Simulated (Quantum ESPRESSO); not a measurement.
**CaS (Oldhamite): from Born charge to LO-TO splitting**

Wanted: the LO mode of CaS (Oldhamite) from the TO mode and the field response.

Main program and level: Quantum ESPRESSO 7.5; DFT LDA, scalar-relativistic, plane waves, PseudoDojo norm-conserving pseudopotentials.

The database entry behind the starting cell differs from later determinations by our own check (0.1 to 0.3 % short, probably kX units), so it need not match the best structure at ambient conditions.

## Step 1: The relaxed structure

Symmetry: Fm-3m, No. 225, cubic system. Conventional cell: a = 5.562 Å, b = 5.562 Å, c = 5.562 Å, α = 90.00°, β = 90.00°, γ = 90.00°. Ca has 6 S at 2.78 Å nearest. S has 6 Ca at 2.78 Å nearest. Farther neighbours and most contacts between anions are not listed.

Structure file:

```cif
data_structure
_symmetry_space_group_name_H-M 'P 1'
_symmetry_Int_Tables_number 1
_cell_length_a 3.9331
_cell_length_b 3.9331
_cell_length_c 3.9331
_cell_angle_alpha 60.000
_cell_angle_beta 60.000
_cell_angle_gamma 60.000
_cell_volume 43.02
loop_
_atom_site_label
_atom_site_type_symbol
_atom_site_fract_x
_atom_site_fract_y
_atom_site_fract_z
_atom_site_occupancy
Ca1 Ca 0.00000 0.00000 0.00000 1
S2 S 0.50000 0.50000 0.50000 1
```

This is the cell after its relaxation at this level of theory, not the database cell from which that began.

## Step 2: What the response run gave

A linear-response run on the relaxed cell, with the response to an electric field; only its zone-centre results are used. Cutoff 72 Ry, k mesh 8×8×8.

The log of the run:

```text
[banners, grids, parts of the stress and lines that vanish by symmetry left out]
Program PHONON v.7.5
     Reading xml data from directory:

[...]
Exchange-correlation= PW
                           (   1   4   0   0   0   0   0)
[...]
kinetic-energy cut-off    =      72.0000  Ry
     charge density cut-off    =     288.0000  Ry
     convergence threshold     =      1.0E-18
[...]
Exchange-correlation= PW
                           (   1   4   0   0   0   0   0)
[...]
q = (   0.0000000   0.0000000   0.0000000 )
     49 Sym.Ops. (with q -> -q+G )
     G cutoff =  402.9895  (  23973 G-vectors)     FFT grid: ( 45, 45, 45)
     number of k points=    29
[...]
Mode symmetry, O_h (m-3m)  point group:
[...]
Dielectric constant
[...]
End of electric fields calculation
          Dielectric constant in cartesian axis
          (       5.424893844      -0.000000000      -0.000000000 )
          (      -0.000000000       5.424893844       0.000000000 )
          (      -0.000000000       0.000000000       5.424893844 )
          Effective charges (d Force / dE) in cartesian axis without acoustic sum rule applied (asr)
           atom    1  Ca    Mean Z*:        2.35704
      Ex  (        2.35704        0.00000       -0.00000 )
      Ey  (        0.00000        2.35704       -0.00000 )
      Ez  (       -0.00000       -0.00000        2.35704 )
           atom    2  S     Mean Z*:       -2.36082
      Ex  (       -2.36082       -0.00000        0.00000 )
      Ey  (        0.00000       -2.36082        0.00000 )
      Ez  (        0.00000        0.00000       -2.36082 )
          Effective charges Sum: Mean:       -0.00378
[...]
Effective charges (d Force / dE) in cartesian axis with asr applied:
           atom    1  Ca    Mean Z*:        2.35893
[...]
atom    2  S     Mean Z*:       -2.35893
[...]
Representation #   1 modes #   1   2   3
[...]
End of self-consistent calculation
     Convergence has been achieved
     Representation #   2 modes #   4   5   6
[...]
End of self-consistent calculation
     Convergence has been achieved
[...]
Dielectric constant in cartesian axis
          (       5.424893844      -0.000000000      -0.000000000 )
          (      -0.000000000       5.424893844       0.000000000 )
          (      -0.000000000       0.000000000       5.424893844 )
          Effective charges (d Force / dE) in cartesian axis without acoustic sum rule applied (asr)
           atom    1  Ca    Mean Z*:        2.35704
      Ex  (        2.35704        0.00000       -0.00000 )
      Ey  (        0.00000        2.35704       -0.00000 )
      Ez  (       -0.00000       -0.00000        2.35704 )
           atom    2  S     Mean Z*:       -2.36082
      Ex  (       -2.36082       -0.00000        0.00000 )
      Ey  (        0.00000       -2.36082        0.00000 )
      Ez  (        0.00000        0.00000       -2.36082 )
          Effective charges Sum: Mean:       -0.00378
[...]
Effective charges (d Force / dE) in cartesian axis with asr applied:
           atom    1  Ca    Mean Z*:        2.35893
[...]
atom    2  S     Mean Z*:       -2.35893
[...]
q = (    0.000000000   0.000000000   0.000000000 )
[...]
freq (    1) =       0.029902 [THz] =       0.997429 [cm-1]
     freq (    2) =       0.029902 [THz] =       0.997429 [cm-1]
     freq (    3) =       0.029902 [THz] =       0.997429 [cm-1]
     freq (    4) =       7.272334 [THz] =     242.578961 [cm-1]
     freq (    5) =       7.272334 [THz] =     242.578961 [cm-1]
     freq (    6) =       7.272334 [THz] =     242.578961 [cm-1]
[...]
Mode symmetry, O_h (m-3m)  point group:
     freq (   1-   3) =          1.0  [cm-1]   --> T_1u G_15  G_4- I
     freq (   4-   6) =        242.6  [cm-1]   --> T_1u G_15  G_4- I

   JOB DONE.
```

```csv
quantity,value
cell volume Ω (Å³),43.021
mass of Ca (u),40.078
mass of S (u),32.060
"Born charge of Ca, raw (e)",2.357
"Born charge of S, raw (e)",-2.361
ε∞,5.425
ω(TO) after the sum rule (cm⁻¹),242.6
```

## Step 3: The calculation

The charges must sum to zero over the cell; taking off their mean, -0.002 e, leaves Z* = 2.359 e on Ca. In the polar mode Ca moves against S, so the reduced mass is μ = 40.08 × 32.06 / 72.14 = 17.812 u.

A longitudinal wave builds up a field that adds to the restoring force: ω(LO)² = ω(TO)² + 4π Z*² / (μ Ω ε∞), in Hartree atomic units. With μ = 32469 electron masses and Ω = 290.32 bohr³ the second term is 1.3674e-06 Ha², or 65866 cm⁻² (1 Ha = 219474.6 cm⁻¹).

So ω(LO) = √(58845 + 65866) = 353.1 cm⁻¹, and by the Lyddane-Sachs-Teller relation ε₀ = ε∞ (ω(LO)/ω(TO))² = 11.50.

## Step 4: Check against the program

The analysis program adds the same non-analytic term to the full matrix, here for q along (1 0 0).

The log of the run:

```text
[banner, memory and clock lines left out]
Program DYNMAT v.7.5

     Reading Dynamical Matrix from file g.dyn
     ...Force constants read
     ...epsilon and Z* read

     Polarizability (A^3 units)
     multiply by 0.404046 for Clausius-Mossotti correction
        15.148616   -0.000000   -0.000000
        -0.000000   15.148616    0.000000
        -0.000000    0.000000   15.148616

     IR activities are in (D/A)^2/amu units

# mode   [cm-1]    [THz]      IR
    1     -0.00   -0.0000    0.0000
    2     -0.00   -0.0000    0.0000
    3      0.00    0.0000    0.0000
    4    242.58    7.2723    7.2076
    5    242.58    7.2723    7.2076
    6    353.15   10.5870    7.2076
```

ε₀ comes from the program's run without a direction of q.

| quantity | by hand | program |
| --- | --- | --- |
| ω(LO) (cm⁻¹) | 353.1 | 353.1 |
| ε₀ | 11.50 | 11.50 |

## Step 5: Summary of results

```yaml
to_mode: 242.6 cm⁻¹
lo_mode: 353.1 cm⁻¹
static_dielectric_constant: 11.50
```

What this shows: The LO mode of CaS (Oldhamite) lies at 353 cm⁻¹, 111 cm⁻¹ above the TO mode; the formula meets the program within 0.1 cm⁻¹, as it must for a cubic crystal with one polar mode. ω(LO)² − ω(TO)² goes with Z*²/ε∞: an error of 5 % in ε∞ would move the LO mode by 4.5 cm⁻¹, and semilocal functionals tend to overestimate ε∞. These are harmonic values at zero temperature, at the volume of this functional, for the structure held cubic; stability elsewhere in the zone is no part of this calculation.

Wall times in the study that this comes from, which may hold more runs than are used here (LDA, CaS, 2 atoms, k-mesh 8×8×8, cutoff 72 Ry), on shared hosts:

| program | run | hardware | runs | wall time |
| --- | --- | --- | --- | --- |
| Quantum ESPRESSO's pw.x | SCF | 4 MPI ranks of AMD EPYC (Zen 3) | 1 | 18 s |
| Quantum ESPRESSO's ph.x | phonons by linear response | 4 MPI ranks of AMD EPYC (Zen 3) | 1 | 4.3 min |
| Quantum ESPRESSO's dynmat.x | zone-centre modes, IR and Raman | 1 thread of AMD EPYC (Zen 3) | 2 | 0.89 to 0.91 s each |

Each time is that of one step. Some steps read the files of earlier runs, which need not all be listed here.

[Host names and launcher messages were left out of these logs when they were recorded.]

[Logs are printed without paths, hosts, clocks, repeated set-up lines and the standing remarks that a program may print on its own settings, such as how far it seeks lower states.]

[Hosts, paths, dates, database ids (printed as entryN), source tags and the programs' standing remarks are cut or masked in the printed files.]
